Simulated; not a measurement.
# Cs2InAgCl6 (Fm-3m): a many-body input that goes wrong, and its mend

Aim: the G0W0 gap of Cs2InAgCl6 (Fm-3m). The first input has a fault.

Program: an electronic-structure code. Level of theory: G0W0 on LDA, plane waves, PAW. Results are calculated unless marked as measured.

In doubt: one-shot GW on d or f shells is unsure, so the values of those runs are not to be relied on.

## 1. Starting point

Symmetry: Fm-3m, No. 225, cubic system. The conventional cell has a = 10.469 Å, b = 10.469 Å, c = 10.469 Å, α = 90.00°, β = 90.00°, γ = 90.00°. Nearest to Cs lie 12 Cl at 3.70 Å. Nearest to In lie 6 Cl at 2.51 Å. Nearest to Ag lie 6 Cl at 2.72 Å. Nearest to Cl lie 1 In at 2.51 Å and 1 Ag at 2.72 Å and 4 Cs at 3.70 Å. Farther neighbours and most contacts between anions are not listed.

The cell and positions come from the Crystallography Open Database and are kept as given unless a step says otherwise. Spin-orbit coupling is left out unless a step names it. The default PAW set here is soft_2. Its files were made with PBE.

## 2. First try

The input, input.yaml:

```yaml
crystal:
  lattice:
    - [0.0, 5.2345, 5.2345]
    - [5.2345, 0.0, 5.2345]
    - [5.2345, 5.2345, 0.0]
  atoms:
    - { symbol: Cs, position: [0.25, 0.25, 0.25] }
    - { symbol: Cs, position: [0.75, 0.75, 0.75] }
    - { symbol: In, position: [0.0, 0.0, 0.0] }
    - { symbol: Ag, position: [0.5, 0.5, 0.5] }
    - { symbol: Cl, position: [0.76021, 0.23979, 0.23979] }
    - { symbol: Cl, position: [0.23979, 0.76021, 0.23979] }
    - { symbol: Cl, position: [0.23979, 0.76021, 0.76021] }
    - { symbol: Cl, position: [0.76021, 0.23979, 0.76021] }
    - { symbol: Cl, position: [0.23979, 0.23979, 0.76021] }
    - { symbol: Cl, position: [0.76021, 0.76021, 0.23979] }
kpoints:
  mp_grid: { grid: [1, 1, 1] }
hamiltonian:
  xc: lda
scf:
  occupations: { method: fixed }
gw:
  n_empty_bands: 466
  ecut_chi: 80
  qp_bands: [v3, c3]
  qp_kpoints: band_edges
  screening: { model: contour_deformation }
```

On the command line:

```console
> dft run input.yaml --threads 3 --pin off --max-ram 92160MiB --backend cuda --events-out ev --progress --plain --runs-dir out --devices 1 --max-vram 13GiB
```

Numbers of over 12 decimals in the logs are rounded to 6 here.

What it wrote:

```text
GPUs: using 1 of 1 available (devices: 1).
Engine: dft, x86_64-unknown-linux-gnu
Pseudopotentials: kind: paw
Pseudopotential: Cs, paw, valence charge 9, recommended cutoff 420 eV (normal), Cs.paw
Pseudopotential: In, paw, valence charge 13, recommended cutoff 420 eV (normal), In.paw
Pseudopotential: Ag, paw, valence charge 19, recommended cutoff 420 eV (normal), Ag.paw
Pseudopotential: Cl, paw, valence charge 7, recommended cutoff 420 eV (normal), Cl.paw
Functional definition: SPW92
  exchange = slater_x
  correlation = pw_c
device memory: the entry about to start is reckoned to put 1.7 GiB on a device that reports 54.7 GiB free (of which the cap on the GPU budget leaves the run 13.0 GiB)
GPU FFT provider: cuFFT
GPU libraries: cuBLAS 13.8.2, cuFFT 12.4.0, cuSOLVER 12.3.4
Crystal: 10 atoms, lattice volume = 286.850 Å³
Basis set: ecut = 420 eV, 5601 PW (Γ)
Bands: 56, of which v1, the nominal top of the filled ones, is band 46 counted from 1 (45 counted from 0)
Symmetry: 48 space group operations
Space group: Fm-3m (ITA 225), of the structure as read, at distance tolerance 6.6e-5 Å
k-points: 1
Non-local potential: Cs, projectors of the file, l = 0: 3, l = 1: 2, l = 2: 2, l = 3: 2
Non-local potential: In, projectors of the file, l = 0: 2, l = 1: 2, l = 2: 2, l = 3: 2
Non-local potential: Ag, projectors of the file, l = 0: 3, l = 1: 2, l = 2: 2, l = 3: 1
Non-local potential: Cl, projectors of the file, l = 0: 2, l = 1: 2, l = 2: 2
PAW form: soft (Blöchl's): semilocal exchange-correlation on the pseudo side does not see the compensation charge
PAW frozen core: Cs, regenerated for the run's functional, and the local potential with it (the file was generated under x = pbe(κ = 0.804, μ = 0.219515), c = pbe(β = 0.066725))
PAW frozen core: In, regenerated for the run's functional, and the local potential with it (the file was generated under x = pbe(κ = 0.804, μ = 0.219515), c = pbe(β = 0.066725))
PAW frozen core: Ag, regenerated for the run's functional, and the local potential with it (the file was generated under x = pbe(κ = 0.804, μ = 0.219515), c = pbe(β = 0.066725))
PAW frozen core: Cl, regenerated for the run's functional, and the local potential with it (the file was generated under x = pbe(κ = 0.804, μ = 0.219515), c = pbe(β = 0.066725))
PAW one-centre angular grid: Cs, 194 points (default); XC on 64 Gauss nodes
PAW one-centre angular grid: In, 590 points (default); XC on 64 Gauss nodes
PAW one-centre angular grid: Ag, 590 points (default); XC on 64 Gauss nodes
PAW one-centre angular grid: Cl, 110 points (default); XC on 64 Gauss nodes
Initial density: superposition of atomic densities (neutral atoms: chi_scale 0, normalization atom), corrected by the library's trained network
Initial wavefunctions: pseudopotential atomic-orbital guess
GPU buffer pool allocated for 125000 grid points (all kernels)
GPU transforms: local potential and band sums: pruned to the plane-wave sphere, on 50×50×50
Functional: x = slater, c = lda
SCF iter   1: F=—  HF=-30197.892527 eV  |F-HF|=—  |Δ(HF+E_count)|=         —  Δρ=8.49e-3  dr2=2.91e-1  ethr=1.77e-3  ⟨swp⟩=5.0  Hψ=186  notcnv=0  defer=5
preconditioner: auto → Resta (q_TF=auto, 2.257 Å⁻¹)  ε∞=4.0  [insulator: Δε(μ)=0.764 eV  Ē_g=11.597 eV  n_scr=58 (ndim 8)  ℏωp=20.1 eV  f_vac=0.035  ε∞_Penn≈4.0]
SCF iter   2: F=—  HF=-30197.792524 eV  |F-HF|=—  |Δ(HF+E_count)|=   1.00e-1  Δρ=3.38e-3  dr2=4.47e-2  ethr=3.16e-4  ⟨swp⟩=2.0  Hψ=88  notcnv=0  defer=8
SCF iter   3: F=—  HF=-30197.776761 eV  |F-HF|=—  |Δ(HF+E_count)|=   1.58e-2  Δρ=9.83e-4  dr2=3.24e-3  ethr=4.86e-5  ⟨swp⟩=2.0  Hψ=97  notcnv=0  defer=8
SCF iter   4: F=—  HF=-30197.776213 eV  |F-HF|=—  |Δ(HF+E_count)|=   5.49e-4  Δρ=4.74e-4  dr2=5.59e-4  ethr=3.52e-6  ⟨swp⟩=3.0  Hψ=123  notcnv=0  defer=8
SCF iter   5: F=—  HF=-30197.776114 eV  |F-HF|=—  |Δ(HF+E_count)|=   9.82e-5  Δρ=9.56e-5  dr2=3.04e-5  ethr=6.08e-7  ⟨swp⟩=2.0  Hψ=99  notcnv=0  defer=6
SCF iter   6: F=—  HF=-30197.776118 eV  |F-HF|=—  |Δ(HF+E_count)|=   3.42e-6  Δρ=2.06e-5  dr2=1.85e-6  ethr=3.31e-8  ⟨swp⟩=2.0  Hψ=71  notcnv=0  defer=5
SCF iter   7: F=—  HF=-30197.776118 eV  |F-HF|=—  |Δ(HF+E_count)|=   1.94e-7  Δρ=5.61e-6  dr2=1.35e-7  ethr=2.01e-9  ⟨swp⟩=2.0  Hψ=92  notcnv=0  defer=5
SCF iter   8: F=-30197.776118 eV  HF=-30197.776118 eV  |F-HF|=3.18e-9  |Δ(HF+E_count)|=   6.84e-9  Δρ=1.20e-6  dr2=6.64e-9  ethr=1.09e-10  ⟨swp⟩=14.0  Hψ=258  notcnv=0
SCF 1 converged in 8 iterations: F = -30197.776118 eV  dr2 = 6.64e-9
[...]
device memory: the entry about to start is reckoned to put 2.0 GiB on a device that reports 54.7 GiB free (of which the cap on the GPU budget leaves the run 13.0 GiB)
NSCF: frozen V_eff on 1 k-points
[...]
device memory: the entry about to start is reckoned to put 1.9 GiB on a device that reports 61.2 GiB free (of which the cap on the GPU budget leaves the run 13.0 GiB)
NSCF: frozen V_eff on 1 k-points
G₀W₀ screening: q 1/1
G₀W₀ self-energy: k 1/1
device memory: the entry about to start is reckoned to put 1.3 GiB on a device that reports 60.4 GiB free (of which the cap on the GPU budget leaves the run 13.0 GiB)
NSCF: frozen V_eff on 1 k-points
device memory: the entry about to start is reckoned to put 1.3 GiB on a device that reports 60.4 GiB free (of which the cap on the GPU budget leaves the run 13.0 GiB)
NSCF: frozen V_eff on 1 k-points
device memory: the entry about to start is reckoned to put 1.3 GiB on a device that reports 60.7 GiB free (of which the cap on the GPU budget leaves the run 13.0 GiB)
NSCF: frozen V_eff on 1 k-points
device memory: the entry about to start is reckoned to put 1.3 GiB on a device that reports 61.4 GiB free (of which the cap on the GPU budget leaves the run 13.0 GiB)
NSCF: frozen V_eff on 1 k-points
SCF converged after 8 iterations
Free energy (F): -30197.776118 eV
Harris-Foulkes:  -30197.776118 eV  (|F-HF|=3.18e-9)
Internal energy: -30197.776118 eV  (E = F + TS)
E sigma→0 (E₀):  -30197.776118 eV
Fermi energy:    4.074039 eV
--- Per-component energies (eV) ---
  E_band       = -676.684582
  E_kinetic    = 2043.294235
  E_local      = -7634.620844  (includes V_loc(G=0)·N_el)
  E_nonlocal   = 712.796926
  E_hartree    = 3143.992442
  E_xc         = -1376.216115
  E_vxc        = -1315.519811  (∫ρ·V_xc dr)
  E_paw        = -21355.971555  (= ΣΔE_a)
  E_vpaw       = -770.615949  (= ΣTr[D̂ρ^β])
  E_aug_tail   = 0.000881  (compensation charges beyond the density's cutoff)
  E_ewald      = -5733.745495
  E_core_change = 2.693407  (= ΣΔE_core)
  E_smearing   = -0.000000  (= −TS)
  E_closure    = -0.000000  (closes the sum)
  Σ components = -30197.776118   (vs F -30197.776118, Δ=0.00e0)
--- Band table (eV) ---
  k-point 0: bands = [... 42 lower, 3.3665, 3.3665, 4.0740, 4.0740, 4.7831, 8.8257, 8.9526, 8.9526, ... 6 higher]
--- G₀W₀: contour deformation, 7 samples at zero and on the imaginary axis and 1 off it, 1 q-point, 466 empty bands' worth ---
  eigenvalues of the whole cell's RPA ε∞ on this k-mesh (on a slab, of 1 + 4πα/V) = 10.9508, 10.9508, 10.9508; static W/v taken at q = 0 is 0.091318
  gw.qp_kpoints: band_edges: 1 of 1 stored k-point solved, in 1 pass; an edge of the gap read off the rows below is read off those points alone
  `?` marks the rows in doubt; gw_qp.tsv's column doubts and the gw_qp event give each row's grounds
    ik  band        ε_KS         Σx   Σc(E_QP)       V_xc       Z   E_QP_lin       E_QP  E_QP is
     0    44      3.3665   -21.6430     3.9550   -16.9261  0.7117     2.6234     2.6046  root ?
     0    45      4.0740   -28.2641     4.3980   -23.3497  0.7194     3.5454     3.5576  root
     0    46      4.0740   -28.2641     4.3980   -23.3497  0.7194     3.5454     3.5576  root
     0    47      4.7831    -8.9306    -4.9188   -14.7356  0.7405     5.7045     5.6694  root
     0    48      8.8257    -4.3262    -4.5271    -9.3352  0.7615     9.3178     9.3077  root
     0    49      8.9526    -5.6514    -4.7873   -11.0588  0.7510     9.5904     9.5726  root
```

The job ended after 9.9 s (1 × NVIDIA H100 80GB HBM3 (shared by 6 runs) with 3 threads of AMD EPYC 7R13 (Zen 3), shared host; peak memory 1.2 GiB; 6.2 s of CPU time).

In the SCF lines HF is the Harris–Foulkes energy and dr2 the Hartree energy of the density residual, in eV; the loop may stop once dr2 is under the threshold and the program's other checks hold. Hψ counts applications of the Hamiltonian.

Q: What is the fault?

The run ended normally, though the input holds a fault or crude settings.

The fault: G0W0 on a mesh far too coarse. So few points can't sample the density or the screening, and the band edges may lie elsewhere in the zone.

It printed a gap of 2.11 eV, which is an artefact of the settings.

## 3. A better input

Now the one-shot GW correction: screening in the RPA, then the self-energy of the levels asked for.

input.yaml: that of step 2 with these lines changed.

```diff
@@ -17,3 +17,3 @@
 kpoints:
-  mp_grid: { grid: [1, 1, 1] }
+  mp_grid: { grid: [2, 2, 2] }
 hamiltonian:
@@ -23,4 +23,4 @@
 gw:
-  n_empty_bands: 466
-  ecut_chi: 80
+  n_empty_bands: 501
+  ecut_chi: 84
   qp_bands: [v3, c3]
```

What it wrote:

```text
GPUs: using 1 of 1 available (devices: 1).
[...]
GPU FFT provider: cuFFT
GPU libraries: cuBLAS 13.8.2, cuFFT 12.4.0, cuSOLVER 12.3.4
Crystal: 10 atoms, lattice volume = 286.850 Å³
Basis set: ecut = 420 eV, 5601 PW (Γ)
Bands: 56, of which v1, the nominal top of the filled ones, is band 46 counted from 1 (45 counted from 0)
[... 1 set-up line as in the run before ...]
[...]
k-points: 3 of 8
[...]
GPU buffer pool allocated for 125000 grid points (all kernels)
[...]
SCF iter   1: F=—  HF=-30203.227773 eV  |F-HF|=—  |Δ(HF+E_count)|=         —  Δρ=6.97e-3  dr2=1.31e-1  ethr=1.77e-3  ⟨swp⟩=5.0  Hψ=565  notcnv=0  defer=17
[...]
SCF iter   8: F=-30203.185192 eV  HF=-30203.185192 eV  |F-HF|=8.62e-10  |Δ(HF+E_count)|=   1.03e-8  Δρ=1.23e-6  dr2=5.84e-9  ethr=1.09e-10  ⟨swp⟩=16.7  Hψ=760  notcnv=0
SCF 1 converged in 8 iterations: F = -30203.185192 eV  dr2 = 5.84e-9
[...]
0    44      2.9985   -21.2619     3.3142   -16.9818  0.7487     2.0063     2.0326  root
     0    45      3.8817   -28.4710     3.6837   -24.1628  0.7477     3.2468     3.2572  root
     0    46      3.8817   -28.4710     3.6837   -24.1628  0.7477     3.2468     3.2572  root
     0    47      4.7634   -10.0366    -3.7294   -14.8159  0.7934     5.8353     5.8132  root
     0    48      8.7429    -4.7188    -3.7822    -9.4271  0.8197     9.6885     9.6690  root
     0    49      8.8880    -6.1850    -3.9649   -11.1289  0.8043     9.8912     9.8669  root
     1    44      2.7888   -21.1377     3.2301   -16.9855  0.7484     1.8420     1.8668  root
     1    45      3.3152   -27.8048     3.9390   -23.1501  0.7396     2.5838     2.5996  root
[...]
2    46      3.8780   -28.4642     3.6729   -24.1714  0.7479     3.2478     3.2580  root
     2    47      7.3409   -13.6975    -3.5255   -18.3301  0.7698     8.4533     8.4480  root
     2    48      9.3126   -10.9479    -4.7312   -16.8495  0.7628    10.5466    10.4831  root
     2    49     10.1160    -5.5394    -3.8112   -10.3511  0.8115    11.1397    11.1165  root
[key lines of the parts left out:]
SCF converged after 8 iterations
Free energy (F): -30203.185192 eV
Fermi energy:    3.881655 eV
```

It took 14 s on 1 × NVIDIA H100 80GB HBM3 (shared by 6 runs) with 3 threads; peak memory 1.5 GiB; 9.5 s of CPU time.

This step gave:

| Quantity | Value |
| --- | --- |
| bands summed | 547 |
| RPA ε∞ on this mesh (eigenvalues) | 4.300, 4.300, 4.300 |
| plane waves in the screening matrix | 531 |
| q-points in the mesh | 8 |
| G0W0 gap on the mesh | 2.555 eV |
| k of the valence top | 0, -0.5, -0.5 |
| k of the conduction bottom | 0, 0, 0 |
| starting gap on the mesh | 0.8817 eV |
| Z at the valence top | 0.7479 |
| Z at the conduction bottom | 0.7934 |
| least direct G0W0 gap on the computed points | 2.556 eV |

The gap on the mesh goes from 0.88 eV to 2.56 eV, a correction of +1.67 eV. Between the two edge states, bare exchange in place of the xc potential would open the gap by 9.07 eV, and correlation takes back 7.40 eV.

## 4. What came out

| Quantity | Value |
| --- | --- |
| first try | converged after 9.9 s |
| better run | G0W0 gap on the mesh 2.56 eV (2×2×2 mesh, 501 empty bands, screening to 84 eV) |

In words: The second run differs in: mesh, empty bands and screening cutoff (eV). Bands and cutoff are finite, so the gap is not at the basis limit. The miss can reach some tenths of an eV and take either sign; the mesh is an error of its own. The 2×2×2 mesh is coarse for this cell (its supercell is 15 Å along the shortest edge). The RPA ε∞ on it, from the LDA start, is 4.30; such meshes misread the long-range screening, most where the gap is narrow. A d shell, filled or nearly so, lies near the gap. One-shot GW converges very slowly in bands there, not always from below, and on a semilocal start the gap tends to come out low; starts rich in exact exchange can overshoot instead. The many-body steps are scalar-relativistic: spin-orbit coupling is not in them.

[Paths, hosts, dates, memory and timing lines, banners, echoed tables and standing remarks are left out of the program output.]

[Logs are printed without paths, hosts, clocks, repeated set-up lines and the standing remarks that a program may print on its own settings, such as how far it seeks lower states.]

[Runs of the session that timed out or met a known fault of the program may be left out.]

[Cells called generated may have been cut or substituted from an entry of the Crystallography Open Database or the Materials Project.]

[Hosts, paths, dates, database ids (printed as entryN), source tags and the programs' standing remarks are cut or masked in the printed files.]
